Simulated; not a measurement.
# Vibrations at H_i in SiO2 (P3_121)

Aim: the vibrational modes that H_i brings to SiO2 (P3_121) at charge −1. Model: a cell of 72 host atoms with 1 H put in, relaxed beforehand.

Calculated with an electronic-structure code; plane-wave PAW DFT, PBE; finite-displacement force constants among the atoms nearest to a defect, the others at rest; PAW set soft_1.

## Step 1: Starting point

The cell holds 73 atoms: 24 Si, 48 O and 1 H. Its edges and angles: a = 10.042 Å, b = 10.042 Å, c = 11.019 Å, α = 90.0°, β = 90.0°, γ = 120.0°. It derives from SiO2 (space group P3_121). Nearest the centre at fractional (0.311, 0.529, 0.596): Si30 at 0.76 Å, O14 at 1.22 Å, H73 at 1.23 Å, O34 at 1.87 Å, O35 at 2.28 Å, O15 at 2.33 Å, Si10 at 2.78 Å, Si28 at 2.85 Å. The cell carries charge −1.

The cell's shortest repeat is 10.0 Å.

## Step 2: Vibrational modes, charge −1

Forces under small displacements give the force constants. A mode that lives on the defect needs only the atoms around it, at up to six displacements each.

The 5 atoms nearest to the defect's light atom are displaced in turn, the others stay at rest.

phon.qm1/input.yaml

```yaml
crystal:
  lattice:
    - [10.04161212, 0.0, 0.0]
    - [-5.02080606, 8.69629119, 0.0]
    - [0.0, 0.0, 11.01850023]
  atoms:
    - { symbol: Si, position: [0.26036560176, 0.26565164245, -0.00199590639] }
    - { symbol: Si, position: [-0.00135146646, 0.23320091552, 0.33430229718] }
[... 1 atom line left out ...]
    - { symbol: O, position: [0.12511773388, 0.19723717064, 0.39343018926] }
[... 1 atom line left out ...]
    - { symbol: O, position: [0.07782754191, 0.3703074425, 0.2337188449] }
[... 2 atom lines left out ...]
    - { symbol: O, position: [0.41450606851, 0.27646542152, 0.43853027821] }
    - { symbol: Si, position: [0.25444705904, 0.2486056951, 0.5008973232] }
    - { symbol: Si, position: [0.01444598781, 0.25976961926, 0.82210617502] }
[... 1 atom line left out ...]
    - { symbol: O, position: [0.12804125144, 0.2135798552, 0.89598337038] }
    - { symbol: O, position: [0.28491618152, 0.40125178248, 0.56617621612] }
    - { symbol: O, position: [0.10107826263, 0.39059114015, 0.72337860886] }
    - { symbol: O, position: [0.1941112533, 0.1091036359, 0.5992506433] }
[... 4 atom lines left out ...]
    - { symbol: Si, position: [0.23604744581, 0.49897886078, 0.16918052013] }
    - { symbol: O, position: [0.12781163453, 0.72161149783, 0.39291830434] }
[... 3 atom lines left out ...]
    - { symbol: O, position: [0.37124403164, 0.57803878201, 0.27040585706] }
    - { symbol: O, position: [0.41492512202, 0.80111993589, 0.42448214423] }
    - { symbol: Si, position: [0.25745986065, 0.76052116152, 0.49768030579] }
[... 1 atom line left out ...]
    - { symbol: Si, position: [0.27618087011, 0.53130734708, 0.65608232265] }
    - { symbol: O, position: [0.13082558564, 0.6997568694, 0.89663102673] }
    - { symbol: O, position: [0.29941704539, 0.91935023109, 0.56900779903] }
[... 1 atom line left out ...]
    - { symbol: O, position: [0.18531819678, 0.61764063148, 0.59096848914] }
    - { symbol: O, position: [0.35630154127, 0.5822944487, 0.79762534076] }
    - { symbol: O, position: [0.42958050681, 0.80371666474, 0.95262910478] }
[... 8 atom lines left out ...]
    - { symbol: O, position: [0.91626563283, 0.28317187016, 0.43754385864] }
[... 2 atom lines left out ...]
    - { symbol: Si, position: [0.73702630609, 0.00255810644, 0.67303975553] }
[... 2 atom lines left out ...]
    - { symbol: O, position: [0.5768836729, 0.3695984938, 0.72993030113] }
[... 1 atom line left out ...]
    - { symbol: O, position: [0.88202045864, 0.09644670446, 0.76301099787] }
[... 2 atom lines left out ...]
    - { symbol: Si, position: [0.49734079324, 0.74004172168, 0.33171077873] }
[... 1 atom line left out ...]
    - { symbol: O, position: [0.62331490615, 0.7090591671, 0.39897116427] }
[... 5 atom lines left out ...]
    - { symbol: Si, position: [0.75451264921, 0.7599481397, 0.50320822126] }
    - { symbol: Si, position: [0.49880759979, 0.74133412395, 0.84546058921] }
    - { symbol: Si, position: [0.73661201404, 0.49445359216, 0.66504737] }
    - { symbol: O, position: [0.62904990036, 0.70657692754, 0.90154936443] }
    - { symbol: O, position: [0.7841612424, 0.91488390198, 0.57194820855] }
    - { symbol: O, position: [0.58536655882, 0.88311658286, 0.74905856967] }
    - { symbol: O, position: [0.70778440129, 0.62380982824, 0.60227193641] }
[... 2 atom lines left out ...]
    - { symbol: H, position: [0.43114633545, 0.65233480826, 0.60368455486] }
  host:
    repeats: [2, 2, 2]
    atoms:
      - { symbol: Si, position: [0.52352922, 0.52352922, 0.0] }
      - { symbol: Si, position: [0.0, 0.47647078, 0.66666667] }
      # ... 7 more atoms of the perfect host
total_charge: -1
basis:
  ecutwfc: 420
  xc_grid: 2
hamiltonian:
  xc: pbe
  pseudopotentials: { kind: paw, paw: { folder: soft_1 } }
kpoints:
  mp_grid: { grid: [1, 1, 1] }
scf:
  occupations: { method: fermi_dirac, width: 0.01 }
  max_iter: 100
output: {}
checkpoint:
  read: "../qm1.relax_smeared.run"
  write: "../phon.qm1.run"
  compress: false
  write_wavefunctions: false
  write_every: 100000
phonons:
  supercell: [1, 1, 1]
  displaced_sites: [13, 29, 33, 34, 72]
```

Launch:

```bash
$ dft run input.yaml --threads 4 --pin off --max-ram 7536MiB --backend cpu --events-out ev --progress --plain --runs-dir out
```

Numbers of over 12 decimals in the logs are rounded to 6 here.

Log:

```text
[... repeated set-up lines and file paths are left out, and long positions are rounded to six places ...]
Engine: dft, aarch64-unknown-linux-gnu
Pseudopotentials: kind: paw
Pseudopotential: Si, paw, valence charge 4, recommended cutoff 420 eV (normal), soft_1/Si.paw
Pseudopotential: O, paw, valence charge 6, recommended cutoff 420 eV (normal), soft_1/O.paw
Pseudopotential: H, paw, valence charge 1, recommended cutoff 420 eV (normal), soft_1/H.paw
Functional definition: PBE
  parameter kappa = 0.804
  parameter beta = 0.066725
  exchange = pbe_x(kappa = kappa, mu = beta*pi^2/3)
  correlation = pbe_c(beta = beta)
Crystal: 73 atoms, lattice volume = 962.188 Å³
Basis set: ecut = 420 eV, 18793 PW (Γ), exchange–correlation on 144×144×150 points (8 copies of the dense FFT grid, shifted against one another)
Bands: 266, of which v1, the nominal top of the filled ones, is band 193 counted from 1 (192 counted from 0)
Symmetry: 1 space group operations
k-points: 1
Non-local potential: Si, projectors of the file, l = 0: 2, l = 1: 2, l = 2: 1
Non-local potential: O, projectors of the file, l = 0: 2, l = 1: 2, l = 2: 1
Non-local potential: H, projectors of the file, l = 0: 2, l = 1: 1
PAW form: soft (Blöchl's): semilocal exchange-correlation on the pseudo side does not see the compensation charge
PAW one-centre angular grid: Si, 110 points (default); XC on 64 Gauss nodes
PAW one-centre angular grid: O, 110 points (default); XC on 64 Gauss nodes
PAW one-centre angular grid: H, 110 points (default); XC on 64 Gauss nodes
Initial density: read from a saved state, or passed on in memory by an earlier SCF of this step, an earlier step, the calling program or the single point that the run made first
Initial wavefunctions: those read from a saved state, or passed on in memory by an earlier step or the calling program
Functional: x = pbe(κ = 0.804, μ = 0.219515), c = pbe(β = 0.066725)
iter 1 solved again at ethr=3.79e-12 eV; its pass at ethr=3.10e-3 eV (dr2=1.46e-8 eV) is discarded
SCF iter   1: F=—  HF=-42586.512934 eV  |F-HF|=—  |Δ(HF+E_count)|=         —  Δρ=1.29e-6  dr2=1.46e-8  ethr=3.79e-12  ⟨swp⟩=2.0  Hψ=739  notcnv=0
preconditioner: auto → Resta (q_TF=auto, 2.343 Å⁻¹)  ε∞=3.0  [insulator: Δε(μ)=3.715 eV  Ē_g=16.585 eV  σ=0.010 eV  W_gap=1.00  n_scr=212 (ndim 8)  ℏωp=23.5 eV  f_vac=0.140  D(μ)=0.00/eV (n_scr^D=0)  ε∞_Penn≈3.0]
SCF iter   2: F=—  HF=-42586.512934 eV  |F-HF|=—  |Δ(HF+E_count)|=   1.01e-8  Δρ=7.14e-7  dr2=5.71e-9  ethr=3.79e-12  ⟨swp⟩=2.0  Hψ=364  notcnv=0
SCF iter   3: F=—  HF=-42586.512934 eV  |F-HF|=—  |Δ(HF+E_count)|=   8.05e-9  Δρ=4.85e-7  dr2=1.88e-9  ethr=1.48e-12  ⟨swp⟩=2.0  Hψ=418  notcnv=0
SCF iter   4: F=-42586.512934 eV  HF=-42586.512934 eV  |F-HF|=2.18e-11  |Δ(HF+E_count)|=  4.22e-10  Δρ=8.70e-8  dr2=4.39e-11  ethr=1.00e-12  ⟨swp⟩=4.0  Hψ=1169  notcnv=0
SCF 1 converged in 4 iterations: F = -42586.512934 eV  dr2 = 4.39e-11
[...]
SCF 2 converged in 9 iterations: F = -42586.512868 eV  dr2 = 2.01e-12
[...]
SCF 3 converged in 6 iterations: F = -42586.512887 eV  dr2 = 2.58e-12
[...]
SCF 4 converged in 9 iterations: F = -42586.512842 eV  dr2 = 2.37e-12
[...]
SCF 5 converged in 6 iterations: F = -42586.512857 eV  dr2 = 2.82e-12
[...]
SCF 6 converged in 8 iterations: F = -42586.512864 eV  dr2 = 4.78e-12
[...]
SCF 7 converged in 6 iterations: F = -42586.512879 eV  dr2 = 2.34e-12
[...]
SCF 8 converged in 9 iterations: F = -42586.512813 eV  dr2 = 1.58e-12
[...]
SCF 9 converged in 6 iterations: F = -42586.512858 eV  dr2 = 2.22e-12
[...]
SCF 10 converged in 9 iterations: F = -42586.512820 eV  dr2 = 1.61e-12
[...]
SCF 11 converged in 6 iterations: F = -42586.512836 eV  dr2 = 2.28e-12
[...]
SCF 12 converged in 9 iterations: F = -42586.512839 eV  dr2 = 2.12e-12
[...]
SCF 13 converged in 6 iterations: F = -42586.512809 eV  dr2 = 2.29e-12
[...]
SCF 14 converged in 8 iterations: F = -42586.512908 eV  dr2 = 4.42e-12
[...]
SCF 27 converged in 6 iterations: F = -42586.512909 eV  dr2 = 2.09e-12
[...]
SCF 28 converged in 8 iterations: F = -42586.512899 eV  dr2 = 2.31e-12
[...]
SCF 29 converged in 6 iterations: F = -42586.512916 eV  dr2 = 2.32e-12
[...]
SCF 30 converged in 8 iterations: F = -42586.512922 eV  dr2 = 4.96e-12
[...]
SCF 31 converged in 6 iterations: F = -42586.512909 eV  dr2 = 2.27e-12
SCF converged after 4 iterations
Free energy (F): -42586.512934 eV
Harris-Foulkes:  -42586.512934 eV  (|F-HF|=2.18e-11)
Internal energy: -42586.512934 eV  (E = F + TS)
E sigma→0 (E₀):  -42586.512934 eV
Fermi energy:    5.878401 eV
--- Per-component energies (eV) ---
  E_band       = -1816.946075
  E_kinetic    = 9335.988115
  E_local      = -24241.137153  (includes V_loc(G=0)·N_el)
  E_nonlocal   = 3036.110029
  E_hartree    = 8915.285874
  E_xc         = -4834.624001
  E_vxc        = -5588.855941  (∫ρ·V_xc dr)
  E_paw        = -20144.532949  (= ΣΔE_a)
  E_vpaw       = -2189.661675  (= ΣTr[D̂ρ^β])
  E_aug_tail   = 0.038915  (compensation charges beyond the density's cutoff)
  E_ewald      = -14653.641765
  E_smearing   = -0.000000  (= −TS)
  E_closure    = 0.000000  (closes the sum)
  E_deformation_potential = -11.224985  (in the stress; not in F)
  Σ components = -42586.512934   (vs F -42586.512934, Δ=0.00e0)
--- Forces (eV/Å), atoms counted from 1 ---
  atom   1  Si     0.00055386    -0.00044575    -0.00101153
  atom   2  Si    -0.00202960     0.00055722    -0.00038910
  [... 7 atoms left out ...]
  atom  10  Si     0.00020462     0.00155271    -0.00002464
  [... 3 atoms left out ...]
  atom  14  O      0.00449587    -0.00850483    -0.00039048
  atom  15  O      0.00396041     0.00622522    -0.00326012
  [... 11 atoms left out ...]
  atom  27  O     -0.00050533     0.00105285     0.00134785
  atom  28  Si     0.00438831    -0.00435579    -0.00103982
  [... 1 atom left out ...]
  atom  30  Si    -0.00902917    -0.00306746     0.00608586
  [... 3 atoms left out ...]
  atom  34  O     -0.00392986    -0.00304946    -0.00315350
  atom  35  O      0.00016987    -0.00047759    -0.00295342
  [... 29 atoms left out ...]
  atom  65  Si    -0.00033985     0.00141113    -0.00141516
  [... 7 atoms left out ...]
  atom  73  H      0.00073704    -0.00325832     0.00247098
  max |Σ_I F_I| component: 4.91e-6 eV/Å
--- Band table (eV) ---
  k-point 0: bands = ["-17.3111", "-16.9262", "-16.9024", "-16.8966", [... 258 left out ...] "13.6181", "13.6269", "13.7076", "13.7115"]
--- Phonons: 30 displaced members + reference (amplitude 0.0025 Å, Σ member SCF iterations 217) ---
  symmetry images taken by strict's conditions (phonons.symmetry_images: auto; settled by no image being taken that strict refuses)
  force constants formed among 5 of 73 sites (O 13, Si 29, O 33, O 34, H 72); the other 68 at rest. The modes move the named sites alone.
  the frequencies, the zero-point energy and the sums are of the block with the acoustic sum rule laid on its rows. Row sums over every site: 2.8e-4 eV/Å² at the most
  transpose residual: 3.0e-4 eV/Å²
  largest component of a force at the reference: 9.0e-3 eV/Å on a named site, 6.2e-3 eV/Å on a site at rest
  frequencies among the named sites at Γ of the cell (cm⁻¹): 204.02 215.23 249.33 276.50 305.62 328.47 486.08 610.22 638.83 904.51 908.68 990.68 1082.84 1162.04 1946.83
  unstable modes among the named sites: 0
  frequencies as built, with no sum rule (cm⁻¹): 204.02 215.23 249.32 276.49 305.61 328.47 486.08 610.22 638.83 904.51 908.68 990.68 1082.85 1162.04 1946.83
  zero-point energy: 0.639130 eV/cell   skipped modes (ω ≤ 0): 0
  not written: the harmonic force-constant file, the file of eigenvectors (these modes' are written with the force constants), the density of states and the dispersion, which are of every site
```

It took 2.9 min on 4 threads of Arm Neoverse V1, shared host; peak memory 1.1 GiB; 11 min of CPU time.

Frequencies (cm⁻¹): 204, 215, 249, 276, 306, 328, 486, 610, 639, 905, 909, 991, 1083, 1162, 1947.

The highest modes, neighbours within 0.3 cm⁻¹ together, with the atoms that hold the largest share of the mass-weighted motion:

```
mode (cm⁻¹)  modes     mostly on  share
       1947      1           H73   0.97
       1162      1           H73   0.85
       1083      1           H73   0.53
        991      1           H73   0.49
        909      1           O34   0.73
        905      1           O35   0.79
        639      1  Si30 and 2 O   0.99
        610      1  Si30 and 3 O   1.00
        486      1          Si30   0.83
        328      1     3 O atoms   0.61
        306      1     3 O atoms   0.94
        276      1     2 O atoms   0.88
```

Displacements in the mode at 1947 cm⁻¹, the longest set to 1:

```
atom      x      y      z
 H73  -0.60  -0.70   0.39
Si30   0.02   0.02  -0.01
```

The same force constants with one atom's mass changed (harmonic; one of equivalent atoms and modes; a selection: the three modes with most weight on each atom were tried, and rows pass where the shift fits the atom's share). 0.113 u is the muon, whose zero-point motion makes the harmonic value poor.

```
atom  mass (u)  new mass (u)  mode (cm⁻¹)  with the new mass (cm⁻¹)  old over new
 H73     1.008         0.113         1947                      5740         0.339
 H73     1.008         2.014         1947                      1397         1.393
 H73     1.008         3.016         1947                      1164         1.672
 H73     1.008         3.016         1162                       698         1.664
 O14    15.999        17.999         1083                      1061         1.021
 O14    15.999        17.999          306                       294         1.041
 O14    15.999        17.999          204                       196         1.039
Si30    28.085        29.974          639                       629         1.016
Si30    28.085        29.974          610                       601         1.015
Si30    28.085        29.974          486                       473         1.027
```

## Step 3: Results

- atoms displaced: 5
- highest modes: 1947, 1162, 1083, 991 cm⁻¹
- highest mode lies on: H73, share 0.97

**Reading.** The highest mode among the displaced atoms lies at 1947 cm⁻¹, with a share of 0.97 on H73. More than 3 % above the host's highest zone-centre mode (1201 cm⁻¹, from a linear-response run of the host's unit cell, which may be at another functional or a lower cutoff, so it is good to some per cent) lie 1947 cm⁻¹ (H73). A mode above the host's spectrum can't spread into the crystal, and holding atoms can only lower the highest mode, so that one is local unless the host has higher modes off the zone centre. In the relaxed cell the nearest neighbours of H73 are Si30 at 1.53 Å, O14 at 2.23 Å and O35 at 2.26 Å. Whether the electrons beyond those of H⁺ bind to the hydrogen or fill the cell's lowest conduction state wasn't tested here; in the second case these are the modes of H⁺ beside free electrons. Deuterium moves the 1947 cm⁻¹ mode to 1397 cm⁻¹, a ratio of 1.393 against √2 = 1.414 for a hydrogen on a fixed wall. These values are harmonic: anharmonicity lowers a free stretch of hydrogen by some per cent, and for hydrogen in a short hydrogen bond or a bridge it is much larger. Limits: harmonic modes at zero temperature, the far atoms held, one cell of 73 atoms sampled at the zone centre, and PBE's own bond lengths, which move frequencies by a few per cent.

[Logs are printed without paths, hosts, clocks, repeated set-up lines and the standing remarks that a program may print on its own settings, such as how far it seeks lower states.]

[Hosts, paths, dates, database ids (printed as entryN), source tags and the programs' standing remarks are cut or masked in the printed files.]

[For some hosts the program warned that the k-mesh of the response run may be too coarse for force constants and the static dielectric constant; such warnings are not shown here.]
